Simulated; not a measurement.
# Optical spectrum of LiH, level by level, part 2 of 2

Aim: to see which settings the spectrum of LiH depends on, and what each costs. The cell comes from an older database entry, whose edges can differ from later determinations, mostly by under a per cent.

DFT, PBE, plane-wave PAW, default files, scalar-relativistic, independent-particle optical response without local fields.

So far, electronic dielectric constant ε∞, mean over x, y and z (by symmetry where fewer were run): step 2 (spectrum) 4.35.

The database entry behind the starting cell differs from later determinations by our own check (the deuteride, about 0.2 % short), so it need not match the best structure at ambient conditions.

In doubt: masses and optical values from hybrid runs of this build are listed as unsure, which bears on optical spectra.

## (6) Functional r2SCAN

r2SCAN is a meta-GGA; through the kinetic-energy density it tends to open gaps somewhat over a GGA.

This step: DFT, r2SCAN, plane-wave PAW, default files, scalar-relativistic, independent-particle optical response without local fields.

input.yaml

```yaml
crystal:
  lattice:
    - [0.0, 2.03675, 2.03675]
    - [2.03675, 0.0, 2.03675]
    - [2.03675, 2.03675, 0.0]
  atoms:
    - { symbol: Li, position: [0.0, 0.0, 0.0] }
    - { symbol: H, position: [0.5, 0.5, 0.5] }
kpoints:
  mp_grid: { grid: [9, 9, 9] }
scf:
  occupations: { method: fixed }
hamiltonian:
  xc: r2scan
  pseudopotentials: { kind: paw }
output:
  optics:
    e_range: [0, 20]
    de: 0.05
    sigma: 0.15
    nscf_kmesh: { grid: [12, 12, 12] }
    bands: { spectra_wanted_up_to: 20 }
```

The run is started by

```bash
> dft run input.yaml --threads 4 --pin off --max-ram 8192MiB --backend cpu --events-out ev --progress --plain --runs-dir out
```

Numbers of over 12 decimals in the logs are rounded to 6 here.

The log of the run:

```text
[...]
Crystal: 2 atoms, lattice volume = 16.898 Å³
Basis set: ecut = 500 eV, 411 PW (Γ), exchange–correlation on 96×96×96 points (64 copies of the dense FFT grid, shifted against one another)
Bands: 6, of which v1, the nominal top of the filled ones, is band 2 counted from 1 (1 counted from 0)
[...]
k-points: 35 of 729
[...]
SCF 1 converged in 9 iterations: F = -222.011639 eV  dr2 = 1.96e-13
[...]
SCF converged after 9 iterations
Free energy (F): -222.011639 eV
[...]
Fermi energy:    0.138454 eV
[...]
(head of the table of spectra)
# eps_inf(xx yy zz) = 3.744878 3.744878 3.744878
# eps_inf_bands = all
# eps_inf_summed_bands(xx yy zz) = 3.735515 3.735515 3.735515
# eps_inf_completed(xx yy zz) = 3.744878 3.744878 3.744878
# k_sum = mesh_cells
# eps2_relative_error = 0.0010
# eps_inf_relative_error = 0.0038
# f_sum_n_eff(xx yy zz) = 2.844970 2.844970 2.844970 of n_electrons = 4.000000
# f_sum_n_eff_momentum_only(xx yy zz) = 2.012027 2.012027 2.012027
# n_bands = 11
# n_bands_set_by = photon_energy
# valid_up_to_ev = 30.388996
# evaluated_top_ev = 85.250000
# all_electron_strengths = true
# band_completion = completed
# lanczos_steps = 4
# wanted_up_to_ev = 20.000000
# change_inside_cells = 0.0001 (estimated)
```

Wall time 2.6 s (4 threads of Arm Neoverse V1, shared host); peak memory 0.44 GiB; 8.9 s of CPU time.

This step gave:

| Quantity | Value |
| --- | --- |
| electronic dielectric constant ε∞, mean over x, y and z (by symmetry where fewer were run) | 3.745 |
| absorption onset, first axis (α over 10⁴ cm⁻¹, or the direct gap if that lies higher) | 3.659 eV |
| main peak of Im epsilon, first axis | 7.717 eV |
| centre of weight of the strongest loss peak in the window | 15.69 eV |
| photocurrent from vertical transitions in a film 500 nm thick on a perfect mirror (two passes), AM1.5G, no front reflection, all carriers collected | 0.2262 mA/cm² |
| least direct gap on the mesh | 3.659 eV |
| spectra valid up to | 30.39 eV |
| program's estimate of the k-sum error in Im epsilon | 0.1 % |
| electrons in the f-sum | 2.845 |

The runs together. Im ε against photon energy; read off at these points:

| photon energy (eV) | base run | functional r2SCAN |
| --- | --- | --- |
| 2.0 | 0 | 0 |
| 3.0 | 0.771 | 0 |
| 4.0 | 4.12 | 2.76 |
| 5.0 | 4.07 | 3.54 |
| 6.0 | 5.12 | 3.78 |
| 7.0 | 6.78 | 5.36 |
| 7.7 | 4.39 | 6.56 |
| 8.0 | 3.97 | 5.32 |
| 9.0 | 2.07 | 3.04 |
| 10.0 | 1.20 | 1.71 |
| 11.0 | 1.03 | 1.04 |
| 12.0 | 0.981 | 0.993 |
| 13.0 | 0.647 | 0.928 |
| 14.0 | 0.439 | 0.625 |
| 15.0 | 0.303 | 0.431 |
| 16.0 | 0.215 | 0.302 |
| 17.0 | 0.177 | 0.214 |
| 18.0 | 0.148 | 0.168 |
| 19.0 | 0.106 | 0.148 |
| 20.0 | 0.08 | 0.104 |

ε∞ goes from 4.35 to 3.74, the least direct gap goes from 3.02 to 3.66 eV, the onset goes from 3.02 to 3.66 eV and the main peak goes from 7.11 to 7.72 eV, at 1.6 times the base run's time.

## (7) Static response with local fields, r2SCAN

Perturbation theory gives the static response with local fields and the functional's kernel, and it needs no empty bands.

This step: DFT, r2SCAN, plane-wave PAW, default files, scalar-relativistic, static field response by perturbation theory with local fields.

input.yaml, the sections that differ from step 6:

```yaml
dielectric: {}
# crystal, kpoints, scf, hamiltonian: as in step 6
# output: removed
```

The log of the run:

```text
[...]
Crystal: 2 atoms, lattice volume = 16.898 Å³
Basis set: ecut = 500 eV, 411 PW (Γ), exchange–correlation on 96×96×96 points (64 copies of the dense FFT grid, shifted against one another)
Bands: 6, of which v1, the nominal top of the filled ones, is band 2 counted from 1 (1 counted from 0)
[...]
k-points: 75 of 729 (irreducible under 8 space group operations, time reversal used)
[...]
SCF 1 converged in 8 iterations: F = -222.011639 eV  dr2 = 4.85e-11
[...]
DFPT response loops at Γ: preconditioner auto → none (the input reference at scf.mixing.eps_inf says where Resta's filter doesn't serve); β = 0.50; Broyden in place of MSR1
[...]
Bands: 3, of which v1, the nominal top of the filled ones, is band 2 counted from 1 (1 counted from 0)
k-points: 110 of 1000 (irreducible under 12 space group operations)
[...]
SCF 1 converged in 3 iterations: F = -222.013050 eV  dr2 = 3.36e-10
[...]
SCF converged after 8 iterations
Free energy (F): -222.011639 eV
[...]
Fermi energy:    0.138446 eV
[...]
ε∞ (high-frequency dielectric tensor):
[...]
solved inside a basis spanned on kpoints, on 10×10×10 k-points, its susceptibility summed on 14×14×14: ε∞ is read to err by 1.0e-2, Z* by 5.4e-3 e (field_mesh: kpoints solves on kpoints); Z* is corrected for what the basis lacks
```

Wall time 6.6 s (4 threads); peak memory 0.45 GiB.

Numbers from this step:

* electronic dielectric constant ε∞, mean over x, y and z (by symmetry where fewer were run): 3.825

ε∞ with local fields:

```
3.82 0.00 0.00
0.00 3.82 0.00
0.00 0.00 3.82
```

Diagonal elements. Born, by row:

| atom | Z*xx (e) | Z*yy (e) | Z*zz (e) |
| --- | --- | --- | --- |
| Li1 | 1.008 | 1.008 | 1.008 |
| H2 | -1.008 | -1.008 | -1.008 |

The ε∞ with local fields is isotropic, 3.82.

## (8) The ladder

Missteps, static runs and runs along another axis are left out of this table.

Times are for 4 threads of Arm Neoverse V1, shared host. The series side by side:

| no. | run | electronic dielectric constant ε∞, mean over x, y and z (by symmetry where fewer were run) | least direct gap on the mesh (eV) | time | memory (GiB) |
| --- | --- | --- | --- | --- | --- |
| 1 | spectrum | 4.350 | 3.020 | 1.6 s | 0.43 |
| 2 | base functional on a coarse mesh, 9×9×9 (k not converged) | 4.368 | 3.300 | 0.78 s | 0.24 |
| 3 | hybrid HSE06 (k not converged) | 3.589 | 4.296 | 1.8 min | 0.55 |
| 4 | functional LDA | 4.838 | 2.656 | 1.7 s | 0.43 |
| 5 | functional r2SCAN | 3.745 | 3.659 | 2.6 s | 0.44 |

## (9) Outcome

```
electronic dielectric constant ε∞, mean over x, y and z (by symmetry where fewer were run) (independent particles)                                  : 4.35
absorption onset, first axis (α over 10⁴ cm⁻¹, or the direct gap if that lies higher)                                                               : 3.02 eV
main peak of Im epsilon, first axis                                                                                                                 : 7.11 eV
centre of weight of the strongest loss peak in the window, first axis                                                                               : 14.9 eV
photocurrent from vertical transitions in a film 500 nm thick on a perfect mirror (two passes), AM1.5G, no front reflection, all carriers collected : 1.76 mA/cm²
electronic dielectric constant ε∞, mean over x, y and z (by symmetry where fewer were run) (static response with local fields, r2SCAN)              : 3.82
```

In words: ε∞ moves most in “hybrid HSE06, against base functional on a coarse mesh, 9×9×9” (-18 %), “functional r2SCAN” (-14 %) and “functional LDA” (+11 %). Lines 0.15 eV wide carry a tail of absorption under the direct gap, past the threshold already at 2.89 eV. Across the runs of step 8 the electronic dielectric constant ε∞, mean over x, y and z (by symmetry where fewer were run) runs from 3.59 (hybrid HSE06 (k not converged)) to 4.84 (functional LDA), while the wall time spans a factor of 140. In the base spectrum excitons and phonon-assisted transitions are missing, and so are local fields; PBE gaps are as a rule too small, which pulls the onset down and ε∞ up. In the base run ε includes the program's bounded estimate of what the bands above those summed add.

[Logs are printed without paths, hosts, clocks, repeated set-up lines and the standing remarks that a program may print on its own settings, such as how far it seeks lower states.]

[Hosts, paths, dates, database ids (printed as entryN), source tags and the programs' standing remarks are cut or masked in the printed files.]
